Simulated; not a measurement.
# KTaO3: what the settings do to the optical spectrum

Aim: to see which settings the spectrum of KTaO3 depends on, and what each costs.

Method: DFT, PBE, plane-wave PAW, default files, scalar-relativistic, independent-particle optical response without local fields.

This is a report of a sequence of runs, with most program output left out.

### Step 1. The starting structure

It takes space group Pm-3m (No. 221, cubic). The conventional cell has a = 3.988 Å, b = 3.988 Å, c = 3.988 Å, α = 90.00°, β = 90.00°, γ = 90.00°. Ta has 6 O at 1.99 Å nearest. K has 12 O at 2.82 Å nearest. Nearest to O lie 2 Ta at 1.99 Å and 4 K at 2.82 Å. Farther neighbours and most contacts between anions are not listed.

Coordinates:

```cif
data_structure
_symmetry_space_group_name_H-M 'Pm-3m'
_symmetry_Int_Tables_number 221
_cell_length_a 3.9883
_cell_length_b 3.9883
_cell_length_c 3.9883
_cell_angle_alpha 90.000
_cell_angle_beta 90.000
_cell_angle_gamma 90.000
_cell_volume 63.44
loop_
_atom_site_label
_atom_site_type_symbol
_atom_site_symmetry_multiplicity
_atom_site_Wyckoff_symbol
_atom_site_fract_x
_atom_site_fract_y
_atom_site_fract_z
_atom_site_occupancy
Ta1 Ta 1 a 0.00000 0.00000 0.00000 1
K1 K 1 b 0.50000 0.50000 0.50000 1
O1 O 3 d 0.00000 0.00000 0.50000 1
```

### Step 2. Spectrum

The spectrum is a sum over vertical transitions between filled and empty bands at the fixed density, so many empty bands are needed.

Input file input.yaml:

```yaml
crystal:
  lattice:
    - [3.9883, 0.0, 0.0]
    - [0.0, 3.9883, 0.0]
    - [0.0, 0.0, 3.9883]
  atoms:
    - { symbol: Ta, position: [0.0, 0.0, 0.0] }
    - { symbol: K, position: [0.5, 0.5, 0.5] }
    - { symbol: O, position: [0.0, 0.0, 0.5] }
    - { symbol: O, position: [0.0, 0.5, 0.0] }
    - { symbol: O, position: [0.5, 0.0, 0.0] }
kpoints:
  mp_grid: { grid: [6, 6, 6] }
scf:
  occupations: { method: fixed }
hamiltonian:
  xc: pbe
  pseudopotentials: { kind: paw }
output:
  optics:
    e_range: [0, 30]
    de: 0.05
    sigma: 0.1
    nscf_kmesh: { grid: [6, 6, 6] }
    bands: auto
```

Command:

```console
$ dft run input.yaml --threads 2 --pin off --max-ram 5120MiB --backend cpu --events-out ev --progress --plain --runs-dir out
```

Elapsed: 26 s, on 2 threads of Arm Neoverse V2, shared host; peak memory 0.78 GiB.

Numbers from this step:

```
electronic dielectric constant ε∞, mean over x, y and z (by symmetry where fewer were run)                                                          : 5.461
absorption onset, first axis (α over 10⁴ cm⁻¹, or the direct gap if that lies higher)                                                               : 2.832 eV
main peak of Im epsilon, first axis                                                                                                                 : 6.103 eV
photocurrent from vertical transitions in a film 500 nm thick on a perfect mirror (two passes), AM1.5G, no front reflection, all carriers collected : 2.773 mA/cm²
least direct gap on the mesh                                                                                                                        : 2.832 eV
bands summed                                                                                                                                        : 89
spectra valid up to                                                                                                                                 : 51.2965 eV
program's estimate of the k-sum error in Im epsilon                                                                                                 : 0.19 %
electrons in the f-sum                                                                                                                              : 32.43
```

The Im ε, any direction has structure finer than the step of the table below, so its rows give means over 1 eV, whole bins alone (the curve runs from 0 to 30 eV). Peaks (eV: height): 6.1: 7.10, 9.3: 5.89, 20.9: 3.18, 22.1: 4.95.

Table of Im ε, any direction by photon energy; means over each step:

```csv
photon energy (eV),"Im ε, any direction"
2,0
3,1.79
4,4.87
5,5.40
6,5.43
7,0.529
8,2.17
9,4.05
10,4.83
11,2.59
12,2.18
13,2.24
14,1.75
15,1.22
16,1.15
17,1.40
18,1.19
19,1.23
20,2.21
21,2.65
22,3.72
23,1.35
24,0.924
25,0.989
26,0.743
27,0.590
28,0.474
29,0.440
```

### Step 3. Settings drawn wide

Against step 2, at the same geometry, the occupations and the smearing width change.

A run with unusual but legal settings.

Changes to input.yaml since step 2:

```diff
@@ -14,3 +14,3 @@
 scf:
-  occupations: { method: fixed }
+  occupations: { method: cold, width: 0.15 }
 hamiltonian:
```

Wall time 26 s (2 threads); peak memory 0.79 GiB.

The Im ε has structure finer than the step of the table below, so its rows give means over 1 eV, whole bins alone (the curve runs from 0 to 30 eV). Peaks (eV: height): base run 6.1: 7.10, 9.3: 5.89, 20.9: 3.18, 22.1: 4.95; settings drawn wide 6.1: 7.10, 9.3: 5.89, 20.9: 3.18, 22.1: 4.95.

The runs together. The Im ε by photon energy; means over each step:

```csv
photon energy (eV),base run,settings drawn wide
2,0,0
3,1.79,1.79
4,4.87,4.87
5,5.40,5.40
6,5.43,5.43
7,0.529,0.529
8,2.17,2.17
9,4.05,4.05
10,4.83,4.83
11,2.59,2.59
12,2.18,2.18
13,2.24,2.24
14,1.75,1.75
15,1.22,1.22
16,1.15,1.15
17,1.40,1.40
18,1.19,1.19
19,1.23,1.23
20,2.21,2.21
21,2.65,2.65
22,3.72,3.72
23,1.35,1.35
24,0.924,0.924
25,0.989,0.989
26,0.743,0.743
27,0.590,0.590
28,0.474,0.474
29,0.440,0.440
```

ε∞ stays at 5.46, the least direct gap stays at 2.83 eV, the onset stays at 2.83 eV and the main peak stays at 6.10 eV, at about the same cost.

### Step 4. Settings drawn wide

A setting or two is moved away from the usual value to see whether the spectrum cares.

Changes to input.yaml since step 3:

```diff
@@ -14,3 +14,3 @@
 scf:
-  occupations: { method: cold, width: 0.15 }
+  occupations: { method: fixed }
 hamiltonian:
@@ -25 +25,3 @@
     bands: auto
+basis:
+  ecutrho_ratio: 6
```

Elapsed: 26 s, on 2 threads; peak memory 0.79 GiB; 52 s of CPU time.

Numbers from this step:

```
electronic dielectric constant ε∞, mean over x, y and z (by symmetry where fewer were run)                                                          : 5.460
absorption onset, first axis (α over 10⁴ cm⁻¹, or the direct gap if that lies higher)                                                               : 2.833 eV
photocurrent from vertical transitions in a film 500 nm thick on a perfect mirror (two passes), AM1.5G, no front reflection, all carriers collected : 2.770 mA/cm²
least direct gap on the mesh                                                                                                                        : 2.833 eV
spectra valid up to                                                                                                                                 : 51.2969 eV
```

The runs together. Table of Im ε by photon energy; read off at these points:

```csv
photon energy (eV),base run,settings drawn wide
2.50,0,0
3.00,1.19,1.19
3.50,4.67,4.67
4.00,4.86,4.86
4.50,5.05,5.05
5.00,5.47,5.47
5.50,5.48,5.48
6.00,6.57,6.57
6.10,7.10,7.09
6.50,1.93,1.94
7.00,0.254,0.254
7.50,0.793,0.793
8.00,2.33,2.33
8.50,2.60,2.60
9.00,3.70,3.70
9.35,5.89,5.89
9.50,5.50,5.50
10.00,5.13,5.13
10.50,3.51,3.51
11.00,2.59,2.59
11.50,2.18,2.18
12.00,2.15,2.15
12.50,2.05,2.05
13.00,2.18,2.18
13.50,2.21,2.21
14.00,1.82,1.82
14.50,1.24,1.24
15.00,1.13,1.13
15.50,1.30,1.30
16.00,1.13,1.13
16.50,1.59,1.59
17.00,1.32,1.32
17.50,1.35,1.35
18.00,1.16,1.16
18.50,1.16,1.16
19.00,1.13,1.13
19.50,1.59,1.59
20.00,2.17,2.17
20.50,2.83,2.83
20.90,3.18,3.18
21.00,2.92,2.92
21.50,2.85,2.85
21.70,4.18,4.18
22.00,4.30,4.30
22.10,4.95,4.95
22.50,2.12,2.12
23.00,1.38,1.38
23.50,1.01,1.01
24.00,0.909,0.908
24.50,0.959,0.959
25.00,1.09,1.09
25.50,0.905,0.906
26.00,0.679,0.679
26.50,0.758,0.758
27.00,0.600,0.600
27.50,0.501,0.501
28.00,0.449,0.449
28.50,0.552,0.552
29.00,0.417,0.417
29.50,0.320,0.320
30.00,0.290,0.290
```

ε∞ stays at 5.46, the least direct gap stays at 2.83 eV, the onset stays at 2.83 eV and the main peak stays at 6.10 eV, at about the same cost.

### Step 5. Runs side by side

Times are for 2 threads of Arm Neoverse V2, shared host. Results by setting:

```csv
no.,run,"electronic dielectric constant ε∞, mean over x, y and z (by symmetry where fewer were run)","absorption onset, first axis (α over 10⁴ cm⁻¹, or the direct gap if that lies higher) (eV)","main peak of Im epsilon, first axis (eV)",time,memory (GiB)
1,spectrum,5.461,2.832,6.103,26 s,0.78
2,settings drawn wide,5.461,2.832,6.103,26 s,0.79
3,settings drawn wide,5.460,2.833,6.103,26 s,0.79
```

### Step 6. Results

```
electronic dielectric constant ε∞, mean over x, y and z (by symmetry where fewer were run) (independent particles)                                  : 5.46
absorption onset, first axis (α over 10⁴ cm⁻¹, or the direct gap if that lies higher)                                                               : 2.83 eV
main peak of Im epsilon, first axis                                                                                                                 : 6.10 eV
photocurrent from vertical transitions in a film 500 nm thick on a perfect mirror (two passes), AM1.5G, no front reflection, all carriers collected : 2.77 mA/cm²
```

What this shows: ε∞ changes by under 1 % in “settings drawn wide” and “settings drawn wide”. Absorption passes 10⁴ cm⁻¹ from the direct gap on, 2.83 eV, inside the visible range. Excitons and phonon-assisted transitions are missing, and so are local fields; PBE gaps are as a rule too small, which pulls the onset down and ε∞ up. In the base run ε includes the program's bounded estimate of what the bands above those summed add. Spin-orbit coupling is left out although heavy atoms are present.

[Logs are printed without paths, hosts, clocks, repeated set-up lines and the standing remarks that a program may print on its own settings, such as how far it seeks lower states.]

[Hosts, paths, dates, database ids (printed as entryN), source tags and the programs' standing remarks are cut or masked in the printed files.]
